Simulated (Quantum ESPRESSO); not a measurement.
## Grüneisen parameters and expansion of ZrB2 (P6/mmm)

Which modes of ZrB2 drive its thermal expansion?

Program: Quantum ESPRESSO 7.5. Level of theory: DFT PBEsol, scalar-relativistic, plane waves, GBRV ultrasoft pseudopotentials. Results are calculated unless marked as measured.

### Step 1. The starting structure

It takes space group P6/mmm (No. 191, hexagonal). The conventional cell has a = 3.170 Å, b = 3.170 Å, c = 3.533 Å, α = 90.00°, β = 90.00°, γ = 120.00°. Nearest to Zr lie 12 B at 2.54 Å. Nearest to B lie 3 B at 1.83 Å and 6 Zr at 2.54 Å. Farther neighbours are not listed.

### Step 2. A first coarse run

A cheap single point shows whether the cell is a metal or an insulator and how far it is from rest; that sets the k-mesh and the occupations of what follows.

Contents of probe.in:

```
&control
   calculation = 'scf'
   prefix = 'x'
   outdir = './tmp'
   pseudo_dir = './pseudo'
   tprnfor = .true.
   tstress = .true.
   verbosity = 'high'
/
&system
   ibrav = 0
   nat = 3
   ntyp = 2
   ecutwfc = 40.0
   ecutrho = 240.0
   occupations = 'smearing'
   smearing = 'gaussian'
   degauss = 0.01
/
&electrons
   conv_thr = 1.0d-07
   mixing_beta = 0.7
   electron_maxstep = 100
/
ATOMIC_SPECIES
 Zr     91.2240  Zr.upf
 B      10.8100  B.upf
CELL_PARAMETERS angstrom
     3.170000000    0.000000000    0.000000000
    -1.585000000    2.745300530    0.000000000
     0.000000000    0.000000000    3.533000000
ATOMIC_POSITIONS crystal
 Zr     0.000000000   0.000000000   0.000000000
 B      0.333333333   0.666666667   0.500000000
 B      0.666666667   0.333333333   0.500000000
K_POINTS automatic
 6 6 6 0 0 0
```

The run is started by

```console
> OMP_NUM_THREADS=1 mpirun -n 8 pw.x -nk 8 -in probe.in > probe.out
```

Output:

```text
Program PWSCF v.7.5

     This program is part of the open-source Quantum ESPRESSO suite
     for quantum simulation of materials; please cite
         "P. Giannozzi et al., J. Phys.:Condens. Matter 21 395502 (2009);
         "P. Giannozzi et al., J. Phys.:Condens. Matter 29 465901 (2017);
         "P. Giannozzi et al., J. Chem. Phys. 152 154105 (2020);
     in publications or presentations arising from this work. More details at

     Message from routine setup:
     using ibrav=0 with symmetry is DISCOURAGED, use correct ibrav instead

     G-vector sticks info
     --------------------
     sticks:   dense  smooth     PW     G-vecs:    dense   smooth      PW
     Sum         595     397    121                13083     7071    1299

     Using Slab Decomposition

     bravais-lattice index     =            0
     lattice parameter (alat)  =       5.9904  a.u.
     unit-cell volume          =     207.4863 (a.u.)^3
     number of atoms/cell      =            3
     number of atomic types    =            2
     number of electrons       =        18.00
     number of Kohn-Sham states=           13
     kinetic-energy cutoff     =      40.0000  Ry
     charge density cutoff     =     240.0000  Ry
     scf convergence threshold =      1.0E-07
     mixing beta               =       0.7000
     number of iterations used =            8  plain     mixing
     Exchange-correlation= SLA  PW   PSX  PSC
                           (   1   4  10   8   0   0   0)

     celldm(1)=   5.990432  celldm(2)=   0.000000  celldm(3)=   0.000000
     celldm(4)=   0.000000  celldm(5)=   0.000000  celldm(6)=   0.000000

     crystal axes: (cart. coord. in units of alat)
               a(1) = (   1.000000   0.000000   0.000000 )
               a(2) = (  -0.500000   0.866025   0.000000 )
               a(3) = (   0.000000   0.000000   1.114511 )

     reciprocal axes: (cart. coord. in units 2 pi/alat)
               b(1) = (  1.000000  0.577350 -0.000000 )
               b(2) = (  0.000000  1.154701  0.000000 )
               b(3) = (  0.000000 -0.000000  0.897254 )

     PseudoPot. # 1 for Zr read from file:
     ./pseudo/Zr.upf
     Pseudo is Ultrasoft + core correction, Zval = 12.0
     Using radial grid of  887 points,  6 beta functions with:
                l(1) =   0
                l(2) =   0
                l(3) =   1
                l(4) =   1
                l(5) =   2
                l(6) =   2
     Q(r) pseudized with  6 coefficients,  rinner =    1.200   1.200   1.200
                                                       1.200   1.200

     PseudoPot. # 2 for B  read from file:
     ./pseudo/B.upf
     Pseudo is Ultrasoft + core correction, Zval =  3.0
     Using radial grid of  781 points,  4 beta functions with:
                l(1) =   0
                l(2) =   0
                l(3) =   1
                l(4) =   1
     Q(r) pseudized with  8 coefficients,  rinner =    1.100   1.100   1.100

     atomic species   valence    mass     pseudopotential
     Zr               12.00    91.22400     Zr( 1.00)
     B                 3.00    10.81000     B ( 1.00)

     24 Sym. Ops., with inversion, found

                                    s                        frac. trans.

      isym =  1     identity

 cryst.   s( 1) = (     1          0          0      )
                  (     0          1          0      )
                  (     0          0          1      )

 cart.    s( 1) = (  1.0000000  0.0000000  0.0000000 )
                  (  0.0000000  1.0000000  0.0000000 )
                  (  0.0000000  0.0000000  1.0000000 )

      isym =  2     180 deg rotation - cart. axis [0,0,1]

 cryst.   s( 2) = (    -1          0          0      )
                  (     0         -1          0      )
                  (     0          0          1      )

 cart.    s( 2) = ( -1.0000000  0.0000000  0.0000000 )
                  (  0.0000000 -1.0000000  0.0000000 )
                  (  0.0000000  0.0000000  1.0000000 )

      isym =  3     180 deg rotation - cart. axis [0,1,0]

 cryst.   s( 3) = (    -1          0          0      )
                  (     1          1          0      )
                  (     0          0         -1      )

 cart.    s( 3) = ( -1.0000000  0.0000000  0.0000000 )
                  (  0.0000000  1.0000000  0.0000000 )
                  (  0.0000000  0.0000000 -1.0000000 )

      isym =  4     180 deg rotation - cart. axis [1,0,0]

 cryst.   s( 4) = (     1          0          0      )
                  (    -1         -1          0      )
                  (     0          0         -1      )

 cart.    s( 4) = (  1.0000000  0.0000000  0.0000000 )
                  (  0.0000000 -1.0000000  0.0000000 )
                  (  0.0000000  0.0000000 -1.0000000 )

      isym =  5      60 deg rotation - cryst. axis [0,0,1]

 cryst.   s( 5) = (     1          1          0      )
[...]
cart.    s( 5) = (  0.5000000 -0.8660254  0.0000000 )
[...]
isym =  6      60 deg rotation - cryst. axis [0,0,-1]

 cryst.   s( 6) = (     0         -1          0      )
[...]
cart.    s( 6) = (  0.5000000  0.8660254  0.0000000 )
[...]
isym =  7     120 deg rotation - cryst. axis [0,0,1]

 cryst.   s( 7) = (     0          1          0      )
[...]
cart.    s( 7) = ( -0.5000000 -0.8660254  0.0000000 )
[...]
isym =  8     120 deg rotation - cryst. axis [0,0,-1]

 cryst.   s( 8) = (    -1         -1          0      )
[...]
cart.    s( 8) = ( -0.5000000  0.8660254  0.0000000 )
[...]
isym =  9     180 deg rotation - cryst. axis [1,-1,0]

 cryst.   s( 9) = (     0         -1          0      )
[...]
cart.    s( 9) = (  0.5000000 -0.8660254  0.0000000 )
[...]
isym = 10     180 deg rotation - cryst. axis [2,1,0]

 cryst.   s(10) = (     1          1          0      )
[...]
cart.    s(10) = (  0.5000000  0.8660254  0.0000000 )
[...]
isym = 11     180 deg rotation - cryst. axis [0,1,0]

 cryst.   s(11) = (    -1         -1          0      )
[...]
cart.    s(11) = ( -0.5000000 -0.8660254  0.0000000 )
[...]
isym = 12     180 deg rotation - cryst. axis [1,1,0]

 cryst.   s(12) = (     0          1          0      )
[...]
cart.    s(12) = ( -0.5000000  0.8660254  0.0000000 )
[...]
isym = 13     inversion

[...]
k = 0.0000-0.5774 0.1495 (   888 PWs)   bands (ev):

[...]
occupation numbers
[...]
k = 0.0000-0.5774 0.2991 (   886 PWs)   bands (ev):

[...]
occupation numbers
[...]
k = 0.0000-0.5774-0.4486 (   888 PWs)   bands (ev):

[...]
occupation numbers
[...]
k = 0.1667 0.2887 0.0000 (   880 PWs)   bands (ev):

[...]
k = 0.1667 0.2887 0.1495 (   888 PWs)   bands (ev):

[...]
k = 0.1667 0.2887 0.2991 (   884 PWs)   bands (ev):

[...]
k = 0.1667 0.2887-0.4486 (   886 PWs)   bands (ev):

[...]
k = 0.1667 0.4811 0.0000 (   898 PWs)   bands (ev):

[...]
occupation numbers
[...]
k = 0.1667 0.4811 0.1495 (   891 PWs)   bands (ev):

[...]
occupation numbers
[...]
k = 0.1667 0.4811 0.2991 (   889 PWs)   bands (ev):

[...]
occupation numbers
[...]
k = 0.1667 0.4811-0.4486 (   884 PWs)   bands (ev):

[...]
occupation numbers
[...]
k = 0.3333 0.5774 0.0000 (   906 PWs)   bands (ev):

   -32.5845 -11.0362 -11.0362 -10.7586   8.0659   8.0659   8.8594  13.3399
    13.3399  17.3658  17.3658  18.9384  24.3420

     occupation numbers
     1.0000   1.0000   1.0000   1.0000   1.0000   1.0000   1.0000   1.0000
     1.0000   0.0000   0.0000   0.0000   0.0000

          k = 0.3333 0.5774 0.1495 (   906 PWs)   bands (ev):

   -32.5800 -11.0224 -11.0224 -10.8327   7.7943   7.7943   9.3016  13.2356
    13.2356  18.2941  18.2941  19.1610  23.7499

     occupation numbers
     1.0000   1.0000   1.0000   1.0000   1.0000   1.0000   1.0000   1.0000
     1.0000   0.0000   0.0000   0.0000   0.0000

          k = 0.3333 0.5774 0.2991 (   888 PWs)   bands (ev):

   -32.5711 -10.9946 -10.9946 -10.9774   7.3041   7.3041  10.2964  13.1466
    13.1466  19.6521  20.3271  20.3271  22.8876

     occupation numbers
     1.0000   1.0000   1.0000   1.0000   1.0000   1.0000   1.0000   1.0000
     1.0000   0.0000   0.0000   0.0000   0.0000

          k = 0.3333 0.5774-0.4486 (   882 PWs)   bands (ev):

   -32.5666 -11.0481 -10.9806 -10.9806   7.0806   7.0806  10.8739  13.1333
    13.1333  19.8734  21.8520  21.8520  22.3996

     occupation numbers
     1.0000   1.0000   1.0000   1.0000   1.0000   1.0000   1.0000   1.0000
     1.0000   0.0000   0.0000   0.0000   0.0000

     the Fermi energy is    15.4063 ev

!    total energy              =    -112.08056036 Ry
     estimated scf accuracy    <       0.00000003 Ry
     smearing contrib. (-TS)   =      -0.00067867 Ry
     internal energy E=F+TS    =    -112.07988169 Ry

     The total energy is F=E-TS. E is the sum of the following terms:
     one-electron contribution =      -4.02401714 Ry
     hartree contribution      =      12.29795469 Ry
     xc contribution           =     -23.76303126 Ry
     ewald contribution        =     -96.59078799 Ry

     convergence has been achieved in   7 iterations

     negative rho (up, down):  5.982E-02 0.000E+00

     Forces acting on atoms (cartesian axes, Ry/au):

     atom    1 type  1   force =     0.00000000    0.00000000    0.00000000
     atom    2 type  2   force =     0.00000000    0.00000000   -0.00000000
     atom    3 type  2   force =     0.00000000    0.00000000   -0.00000000
     The non-local contrib.  to forces
     atom    1 type  1   force =     0.00000000    0.00000000    0.00000000
     atom    2 type  2   force =    -0.00000000   -0.00000000    0.00000000
     atom    3 type  2   force =     0.00000000    0.00000000    0.00000000
     The ionic contribution  to forces
     atom    1 type  1   force =    -0.00000000   -0.00000000    0.00000000
     atom    2 type  2   force =     0.00000001   -0.00000000   -0.00000000
     atom    3 type  2   force =    -0.00000001    0.00000000   -0.00000000
     The local contribution  to forces
     atom    1 type  1   force =    -0.00000000   -0.00000000    0.00000000
     atom    2 type  2   force =     0.00000000   -0.00000000   -0.00000000
     atom    3 type  2   force =    -0.00000000    0.00000000   -0.00000000
     The core correction contribution to forces
     atom    1 type  1   force =    -0.00000000   -0.00000000    0.00000000
     atom    2 type  2   force =    -0.00000000    0.00000000   -0.00000000
     atom    3 type  2   force =     0.00000000   -0.00000000   -0.00000000
     The Hubbard contrib.    to forces
     atom    1 type  1   force =     0.00000000    0.00000000    0.00000000
     atom    2 type  2   force =     0.00000000    0.00000000    0.00000000
     atom    3 type  2   force =     0.00000000    0.00000000    0.00000000
     The SCF correction term to forces
     atom    1 type  1   force =    -0.00000000   -0.00000000    0.00000000
     atom    2 type  2   force =     0.00000000   -0.00000000   -0.00000000
     atom    3 type  2   force =    -0.00000000    0.00000000   -0.00000000

     Total force =     0.000000     Total SCF correction =     0.000000

     Computing stress (Cartesian axis) and pressure

     negative rho (up, down):  5.982E-02 0.000E+00
          total   stress  (Ry/bohr**3)                   (kbar)     P=      -38.07
  -0.00020847  -0.00000000   0.00000000          -30.67       -0.00        0.00
  -0.00000000  -0.00020847   0.00000000           -0.00      -30.67        0.00
   0.00000000   0.00000000  -0.00035938            0.00        0.00      -52.87

     kinetic stress (kbar)  16799.89     -0.00      0.00
                               -0.00  16799.89      0.00
                               -0.00      0.00  16621.32

     local   stress (kbar)  -3543.94      0.00      0.00
                                0.00  -3543.94      0.00
                                0.00      0.00  -2137.18

     nonloc. stress (kbar)  10823.57      0.00      0.00
                                0.00  10823.57      0.00
                                0.00      0.00  10817.22

     hartree stress (kbar)   3069.68     -0.00     -0.00
                               -0.00   3069.68      0.00
                               -0.00      0.00   2579.73

     exc-cor stress (kbar)    938.88      0.00      0.00
                                0.00    938.88      0.00
                                0.00      0.00    937.80

     corecor stress (kbar)  -5544.16     -0.00      0.00
                               -0.00  -5544.16     -0.00
                                0.00     -0.00  -5539.32

     ewald   stress (kbar) -22574.59     -0.00     -0.00
                               -0.00 -22574.59      0.00
                               -0.00      0.00 -23332.44

     hubbard stress (kbar)      0.00      0.00      0.00
                                0.00      0.00      0.00
                                0.00      0.00      0.00

     DFT-D   stress (kbar)      0.00      0.00      0.00
[...]
XDM     stress (kbar)      0.00      0.00      0.00
[...]
dft-nl  stress (kbar)      0.00      0.00      0.00
                                0.00      0.00      0.00
                                0.00      0.00      0.00

     TS-vdW  stress (kbar)      0.00      0.00      0.00
                                0.00      0.00      0.00
                                0.00      0.00      0.00

     MDB     stress (kbar)      0.00      0.00      0.00
                                0.00      0.00      0.00
                                0.00      0.00      0.00

     3D-RISM stress (kbar)      0.00      0.00      0.00
                                0.00      0.00      0.00
                                0.00      0.00      0.00

     Writing all to output data dir ./tmp/x.save/ :
     XML data file, charge density, pseudopotentials, collected wavefunctions

   JOB DONE.
```

The job ended after 1.8 s (8 MPI ranks of Arm Neoverse V1, shared host; 13 s of CPU time).

Numbers from this step:

| Item | Value |
| --- | --- |
| volume per atom | 10.25 Å³ |
| pressure | -3.807 GPa |
| gap on the k-mesh | 0 eV |

The start is under -3.8 GPa at this level and looks like a metal on this mesh.

[end of part 1 of 7]

[Logs are printed without paths, hosts, clocks, repeated set-up lines and the standing remarks that a program may print on its own settings, such as how far it seeks lower states.]

[Hosts, paths, dates, database ids (printed as entryN), source tags and the programs' standing remarks are cut or masked in the printed files.]

[A step with changed settings may run another functional than the one named; its input shows which.]

[Of the runs on displaced cells, only some may be shown.]
